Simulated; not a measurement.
# CaO (Lime, Fm-3m): modes against biaxial strain in the (001) plane

Wanted: the shifts of the zone-centre modes of CaO (Lime, Fm-3m) with strain.

Main program and level: unnamed code; DFT LDA, scalar-relativistic, plane waves, PAW; PAW set soft_1.

Report form: the programs' logs are mostly left out.

**1. The structure**

Symmetry: Fm-3m, No. 225, cubic system. Conventional cell: a = 4.813 Å, b = 4.813 Å, c = 4.813 Å, α = 90.00°, β = 90.00°, γ = 90.00°. Nearest to O lie 6 Ca at 2.41 Å. Nearest to Ca lie 6 O at 2.41 Å. Farther neighbours and most contacts between anions are not listed.

**2. Bringing the structure to rest**

Harmonic phonons are second derivatives at a point where the forces vanish, and they are wanted at zero stress, so atoms and cell are relaxed first.

File input.yaml:

```yaml
crystal:
  lattice:
    - [0.0, 2.4065, 2.4065]
    - [2.4065, 0.0, 2.4065]
    - [2.4065, 2.4065, 0.0]
  atoms:
    - { symbol: O, position: [0.5, 0.5, 0.5] }
    - { symbol: Ca, position: [0.0, 0.0, 0.0] }
kpoints:
  mp_grid: { grid: [8, 8, 8] }
hamiltonian:
  xc: lda
  pseudopotentials: { kind: paw, paw: { folder: soft_1 }, xc_functional: pbe }
scf:
  occupations: { method: gaussian, width: 0.02 }
output:
  forces: true
  stress: true
  eigenvalues: true
relax:
  adjacent_minimum: "off"
  f_tol: 0.005
  max_steps: 80
  cell: { stress_tol: 0.05 }
```

The run is started by

```sh
dft run input.yaml --threads 4 --pin off --max-ram 10240MiB --backend cpu --events-out ev --progress --plain --runs-dir out
```

Run time: 4.9 s. Hardware: 4 threads of Intel Xeon at 2.50GHz (Skylake/Cascade Lake), shared host; peak memory 0.31 GiB; 12 s of CPU time.

Relaxation path:

```
step  energy less that of the first step (eV)  largest force component (eV/Å)  pressure (GPa)  volume (Å³)
   1                                   0.0000                          0.0000           -7.42        27.87
   2                                  -0.0453                          0.0000            2.12        25.71
   3                                  -0.0468                          0.0000           -0.22        26.16
   4                                  -0.0470                          0.0000           -0.01        26.12
  5*                                  -0.0441                          0.0000           -0.21        26.12
   6                                  -0.0442                          0.0000            0.00        26.08
  7*                                  -0.0441                          0.0000            0.00        26.08
```

Relaxation steps marked * repeat the geometry before them on a plane-wave basis chosen anew for their cell, so energy and pressure can jump there.

Forces are held to the 48 operations that the run works with; a distortion that breaks them can't arise in this run.

```
conventional cell, symmetrised  before  after  change
                         a (Å)   4.813  4.707  -2.2 %
                         b (Å)   4.813  4.707  -2.2 %
                         c (Å)   4.813  4.707  -2.2 %
              volume (Å³/atom)   13.94  13.04  -6.4 %
```

The relaxed structure:

```
O Ca
1.0
     0.00000    2.35368    2.35368
     2.35368    0.00000    2.35368
     2.35368    2.35368    0.00000
O Ca
1 1
Direct
  0.50000 0.50000 0.50000
  0.00000 0.00000 0.00000
```

Numbers from this step:

* pressure: -0.002748 GPa
* gap on the k-mesh: 3.449 eV
* volume per atom: 13.04 Å³

In this step the volume went from 13.94 to 13.04 Å³/atom.

**3. Tight relaxation**

Phonons need small forces and stress, so the relaxation is finished with tight tolerances on 8×8×8 k points.

input.yaml, the sections that differ from step 2:

```yaml
crystal:
  lattice:
    - [0.0, 2.3536805521, 2.3536805521]
    - [2.3536805521, 0.0, 2.3536805521]
    - [2.3536805521, 2.3536805521, 0.0]
  atoms:
    - { symbol: O, position: [0.5, 0.5, 0.5] }
    - { symbol: Ca, position: [0.0, 0.0, 0.0] }
scf:
  occupations: { method: fixed }
relax:
  adjacent_minimum: "off"
  f_tol: 0.001
  max_steps: 60
  cell: { stress_tol: 0.01 }
# kpoints, hamiltonian, output: as in step 2
```

Run time: 1.5 s. Hardware: 4 threads; peak memory 0.3 GiB; 3.7 s of CPU time.

Little changed from the start: no atom moved by 0.005 Å and no cell edge by 0.1 %.

Numbers from this step:

| Quantity | Value |
| --- | --- |
| pressure | -0.002753 GPa |

The forces vanish by symmetry and the pressure is -0.003 GPa, within the tolerances set. The cell now holds 13.04 Å³/atom.

**4. Modes at rest**

The modes at rest are the reference of the series, and the response to a field gives the dielectric tensor and the Born charges.

input.yaml: that of step 3 with these lines changed.

```diff
@@ -16,9 +16,6 @@
 output:
-  forces: true
-  stress: true
   eigenvalues: true
-relax:
-  adjacent_minimum: "off"
-  f_tol: 0.001
-  max_steps: 60
-  cell: { stress_tol: 0.01 }
+phonons:
+  method: dfpt
+  dielectric: true
+  rigid_motions: translations
```

The job ended after 14 s (4 threads; peak memory 0.41 GiB; 42 s of CPU time).

This step gave:

```yaml
sum_rule_residual_before_enforcement: 7.80e-5 eV/Å²
miss_of_the_charge_sum_rule: 5.10e-4 e
estimated_error_of_the_dielectric_tensor: 0.008776
estimated_error_of_the_born_charges: 0.01084 e
point_group: m-3m
highest_optical_mode_at_the_zone_centre_no_lo_to_term: 290.7 cm⁻¹
lowest_optical_zone_centre_mode: 290.7 cm⁻¹
mean_high_frequency_dielectric_constant: 3.882
largest_born_charge_third_of_the_trace: -2.375 e
mean_static_dielectric_constant: 14.90
top_of_the_zone_centre_spectrum_with_the_field: 569.4 cm⁻¹
```

Without the LO-TO term. Patterns of degenerate modes are one choice out of their space. The modes at Γ (shares of kinetic energy by element, %):

```
mode  frequency (cm⁻¹)  symmetry  O %  Ca %
   1               0.0  acoustic   29    71
   2               0.0  acoustic   29    71
   3               0.0  acoustic   29    71
   4             290.7       T1u   71    29
   5             290.7       T1u   71    29
   6             290.7       T1u   71    29
```

Displacements in mode 6 (290.7 cm⁻¹), the largest set to 1:
```
O1   0.00  0.00  1.00
Ca2  0.00  0.00 -0.40
```

Optical modes at the zone centre, without and with the macroscopic field of the longitudinal modes; each column is sorted by frequency, so a row need not hold one and the same mode. Modes with and without the field, by row:

```
rank among optical modes  no field (cm⁻¹)  q along (1, 0, 0) (cm⁻¹)
                       1            290.7                     290.7
                       2            290.7                     290.7
                       3            290.7                     569.4
```

Born charge (rows field, columns displacement) (e), principal values of the symmetric part by kind of site:

```
atom  atoms with these values    low  middle   high   mean
  O1                        1  -2.37   -2.37  -2.37  -2.37
 Ca2                        1   2.37    2.37   2.37   2.37
```

In full for Ca2:

```
2.37 0.00 0.00
0.00 2.37 0.00
0.00 0.00 2.37
```

High-frequency dielectric tensor:

```
3.88 0.00 0.00
0.00 3.88 0.00
0.00 0.00 3.88
```

Static dielectric tensor (ions relaxed, fixed cell):

```
14.90  0.00  0.00
 0.00 14.90  0.00
 0.00  0.00 14.90
```

Transverse modes. Infrared lines, with heights relative to the strongest:

```
position (cm⁻¹)  label  relative intensity
            291    T1u                 100
```

Before it was imposed, the acoustic sum rule was missed by 7.8e-5 eV/Å² and the charge sum rule by 5.1e-4 e. Small misses are needed for a sound result but don't prove that mesh and cutoff are converged. The lowest optical mode is real, 291 cm⁻¹.

**5. Relaxation of a member: biaxial strain of +4 % in the (001) plane**

The cell takes a biaxial strain of +4 % in the (001) plane. The strained lengths are held, while the rest of the cell and the atoms relax.

input.yaml, the sections that differ from step 4:

```yaml
crystal:
  lattice:
    - [0.0, 2.4478277741, 2.3216480536]
    - [2.4478277741, 0.0, 2.3216480536]
    - [2.4478277741, 2.4478277741, 0.0]
  atoms:
    - { symbol: O, position: [0.5, 0.5, 0.5] }
    - { symbol: Ca, position: [0.0, 0.0, 0.0] }
  conventional_axes: [[-1, 1, 1], [1, -1, 1], [1, 1, -1]]
output:
  forces: true
  stress: true
  eigenvalues: true
relax:
  adjacent_minimum: "off"
  f_tol: 0.001
  max_steps: 60
  cell: { stress_tol: 0.01, fix: [a, b, gamma] }
# kpoints, hamiltonian, scf: as in step 4
# phonons: removed
```

It took 6.2 s on 4 threads; peak memory 0.32 GiB; 17 s of CPU time.

The steps of the relaxation:

```
step  energy less that of the first step (eV)  largest force component (eV/Å)  pressure (GPa)  volume (Å³)
   1                                   0.0000                          0.0000           -6.53        27.82
   2                                  -0.0006                          0.0000           -6.11        27.73
   3                                  -0.0007                          0.0000           -5.99        27.71
  4*                                  -0.0004                          0.0000           -6.00        27.71
   5                                  -0.0004                          0.0000           -5.99        27.71
  6*                                  -0.0004                          0.0000           -5.99        27.71
```

Relaxation steps marked * repeat the geometry before them on a plane-wave basis chosen anew for their cell, so energy and pressure can jump there.

The run keeps the 16 symmetry operations that it works with, so distortions that break them were not tested.

```
conventional cell, symmetrised  before  after  change
                         a (Å)   3.462  3.462  -0.0 %
                         b (Å)   3.462  3.462  -0.0 %
                         c (Å)   4.643  4.624  -0.4 %
              volume (Å³/atom)   13.91  13.85  -0.4 %
```

Final coordinates:

```
O Ca
1.0
     0.00000    2.44783    2.31191
     2.44783    0.00000    2.31191
     2.44783    2.44783    0.00000
O Ca
1 1
Direct
  0.50000 0.50000 0.50000
  0.00000 0.00000 0.00000
```

This step gave:

* pressure: -5.994 GPa
* gap on the k-mesh: 3.257 eV
* volume per atom: 13.85 Å³

The forces vanish by symmetry.

The cell shrank by 0.4 % in volume.

**6. Modes of this member: biaxial strain of +4 % in the (001) plane**

The zone-centre modes follow for biaxial strain of +4 % in the (001) plane, with the response to a field.

input.yaml, the sections that differ from step 5:

```yaml
crystal:
  lattice:
    - [0.0, 2.4478277741, 2.311906691]
    - [2.4478277741, 0.0, 2.311906691]
    - [2.4478277741, 2.4478277741, 0.0]
  atoms:
    - { symbol: O, position: [0.5, 0.5, 0.5] }
    - { symbol: Ca, position: [0.0, 0.0, 0.0] }
output:
  eigenvalues: true
phonons:
  method: dfpt
  dielectric: true
  rigid_motions: translations
# kpoints, hamiltonian, scf: as in step 5
# relax: removed
```

Elapsed: 32 s, on 4 threads; peak memory 0.54 GiB; 1.8 min of CPU time.

Numbers from this step:

```
sum-rule residual before enforcement                    : 3.99e-4 eV/Å²
miss of the charge sum rule                             : 0.001275 e
estimated error of the dielectric tensor                : 0.008928
estimated error of the Born charges                     : 0.01166 e
point group                                             : 4/mmm
highest optical mode at the zone centre (no LO-TO term) : 346.6 cm⁻¹
lowest optical zone-centre mode                         : 187.9 cm⁻¹
mean high-frequency dielectric constant                 : 3.845
largest Born charge (third of the trace)                : -2.355 e
mean static dielectric constant                         : 21.96
top of the zone-centre spectrum with the field          : 603.2 cm⁻¹
```

Without the LO-TO term. Patterns of degenerate modes are one choice out of their space. The modes at Γ (shares of kinetic energy by element, %):

```
mode  frequency (cm⁻¹)  symmetry  O %  Ca %
   1               0.0  acoustic   29    71
   2               0.0  acoustic   29    71
   3               0.0  acoustic   29    71
   4             187.9        Eu   71    29
   5             187.9        Eu   71    29
   6             346.6       A2u   71    29
```

Displacements in mode 5 (187.9 cm⁻¹), the largest set to 1:
```
O1   0.00  1.00  0.00
Ca2  0.00 -0.40  0.00
```

Displacements in mode 6 (346.6 cm⁻¹), the largest set to 1:
```
O1   0.00  0.00  1.00
Ca2  0.00  0.00 -0.40
```

Transverse modes. Lines of the infrared spectrum (strongest = 100):

```
position (cm⁻¹)  label  relative intensity
            188     Eu                 100
            347    A2u                  58
```

Without the LO-TO term the lowest optical mode is real, 188 cm⁻¹, and the highest lies at 346.6 cm⁻¹.

Between step 4 and this run (strain 4 %) the value for the highest optical mode at the zone centre (no LO-TO term) moves from 291 cm⁻¹ to 347 cm⁻¹ (+19 %).

**7. A member of the series: biaxial strain of -4 % in the (001) plane**

The cell takes a biaxial strain of -4 % in the (001) plane. The strained lengths are held, while the rest of the cell and the atoms relax.

input.yaml, the sections that differ from step 6:

```yaml
crystal:
  lattice:
    - [0.0, 2.2595333301, 2.3899918311]
    - [2.2595333301, 0.0, 2.3899918311]
    - [2.2595333301, 2.2595333301, 0.0]
  atoms:
    - { symbol: O, position: [0.5, 0.5, 0.5] }
    - { symbol: Ca, position: [0.0, 0.0, 0.0] }
  conventional_axes: [[-1, 1, 1], [1, -1, 1], [1, 1, -1]]
output:
  forces: true
  stress: true
  eigenvalues: true
relax:
  adjacent_minimum: "off"
  f_tol: 0.001
  max_steps: 60
  cell: { stress_tol: 0.01, fix: [a, b, gamma] }
# kpoints, hamiltonian, scf: as in step 6
# phonons: removed
```

Run time: 6.2 s. Hardware: 4 threads; peak memory 0.32 GiB.

Step by step:

```
step  energy less that of the first step (eV)  largest force component (eV/Å)  pressure (GPa)  volume (Å³)
   1                                   0.0000                          0.0000           10.99        24.40
   2                                  -0.0002                          0.0000           10.45        24.50
   3                                  -0.0002                          0.0000           10.28        24.53
   4                                  -0.0002                          0.0000           10.27        24.53
  5*                                  -0.0005                          0.0000           10.29        24.53
   6                                  -0.0005                          0.0000           10.27        24.54
  7*                                  -0.0005                          0.0000           10.27        24.54
```

Relaxation steps marked * repeat the geometry before them on a plane-wave basis chosen anew for their cell, so energy and pressure can jump there.

The run keeps the 16 symmetry operations that it works with, so distortions that break them were not tested.

```
conventional cell, symmetrised  before  after  change
                         a (Å)   3.195  3.195  +0.0 %
                         b (Å)   3.195  3.195  +0.0 %
                         c (Å)   4.780  4.806  +0.5 %
              volume (Å³/atom)   12.20  12.27  +0.5 %
```

The relaxed structure:

```xyz
2
Lattice="0.0000 2.2595 2.4030 2.2595 0.0000 2.4030 2.2595 2.2595 0.0000" Properties=species:S:1:pos:R:3 pbc="T T T"
O     2.2595    2.2595    2.4030
Ca    0.0000    0.0000    0.0000
```

Numbers from this step:

| Property | Result |
| --- | --- |
| pressure | 10.27 GPa |
| gap on the k-mesh | 3.267 eV |
| volume per atom | 12.27 Å³ |

The forces vanish by symmetry.

The cell grew by 0.5 % in volume.

**8. Zone-centre modes of the member: biaxial strain of -4 % in the (001) plane**

The zone-centre modes follow for biaxial strain of -4 % in the (001) plane, with the response to a field.

input.yaml, the sections that differ from step 7:

```yaml
crystal:
  lattice:
    - [0.0, 2.2595333301, 2.4030030584]
    - [2.2595333301, 0.0, 2.4030030584]
    - [2.2595333301, 2.2595333301, 0.0]
  atoms:
    - { symbol: O, position: [0.5, 0.5, 0.5] }
    - { symbol: Ca, position: [0.0, 0.0, 0.0] }
output:
  eigenvalues: true
phonons:
  method: dfpt
  dielectric: true
  rigid_motions: translations
# kpoints, hamiltonian, scf: as in step 7
# relax: removed
```

The job ended after 29 s (4 threads; peak memory 0.55 GiB).

Numbers from this step:

```yaml
sum_rule_residual_before_enforcement: 2.48e-4 eV/Å²
miss_of_the_charge_sum_rule: 9.89e-4 e
estimated_error_of_the_dielectric_tensor: 0.009018
estimated_error_of_the_born_charges: 0.01136 e
highest_optical_mode_at_the_zone_centre_no_lo_to_term: 395.0 cm⁻¹
lowest_optical_zone_centre_mode: 195.7 cm⁻¹
mean_high_frequency_dielectric_constant: 3.930
largest_born_charge_third_of_the_trace: -2.408 e
mean_static_dielectric_constant: 16.45
top_of_the_zone_centre_spectrum_with_the_field: 652.9 cm⁻¹
```

Without the LO-TO term. Patterns of degenerate modes are one choice out of their space. The modes at Γ (shares of kinetic energy by element, %):

```
mode  frequency (cm⁻¹)  symmetry  O %  Ca %
   1               0.0  acoustic   29    71
   2               0.0  acoustic   29    71
   3               0.0  acoustic   29    71
   4             195.7       A2u   71    29
   5             395.0        Eu   71    29
   6             395.0        Eu   71    29
```

[end of part 1 of 2]

[Logs are printed without paths, hosts, clocks, repeated set-up lines and the standing remarks that a program may print on its own settings, such as how far it seeks lower states.]

[Hosts, paths, dates, database ids (printed as entryN), source tags and the programs' standing remarks are cut or masked in the printed files.]
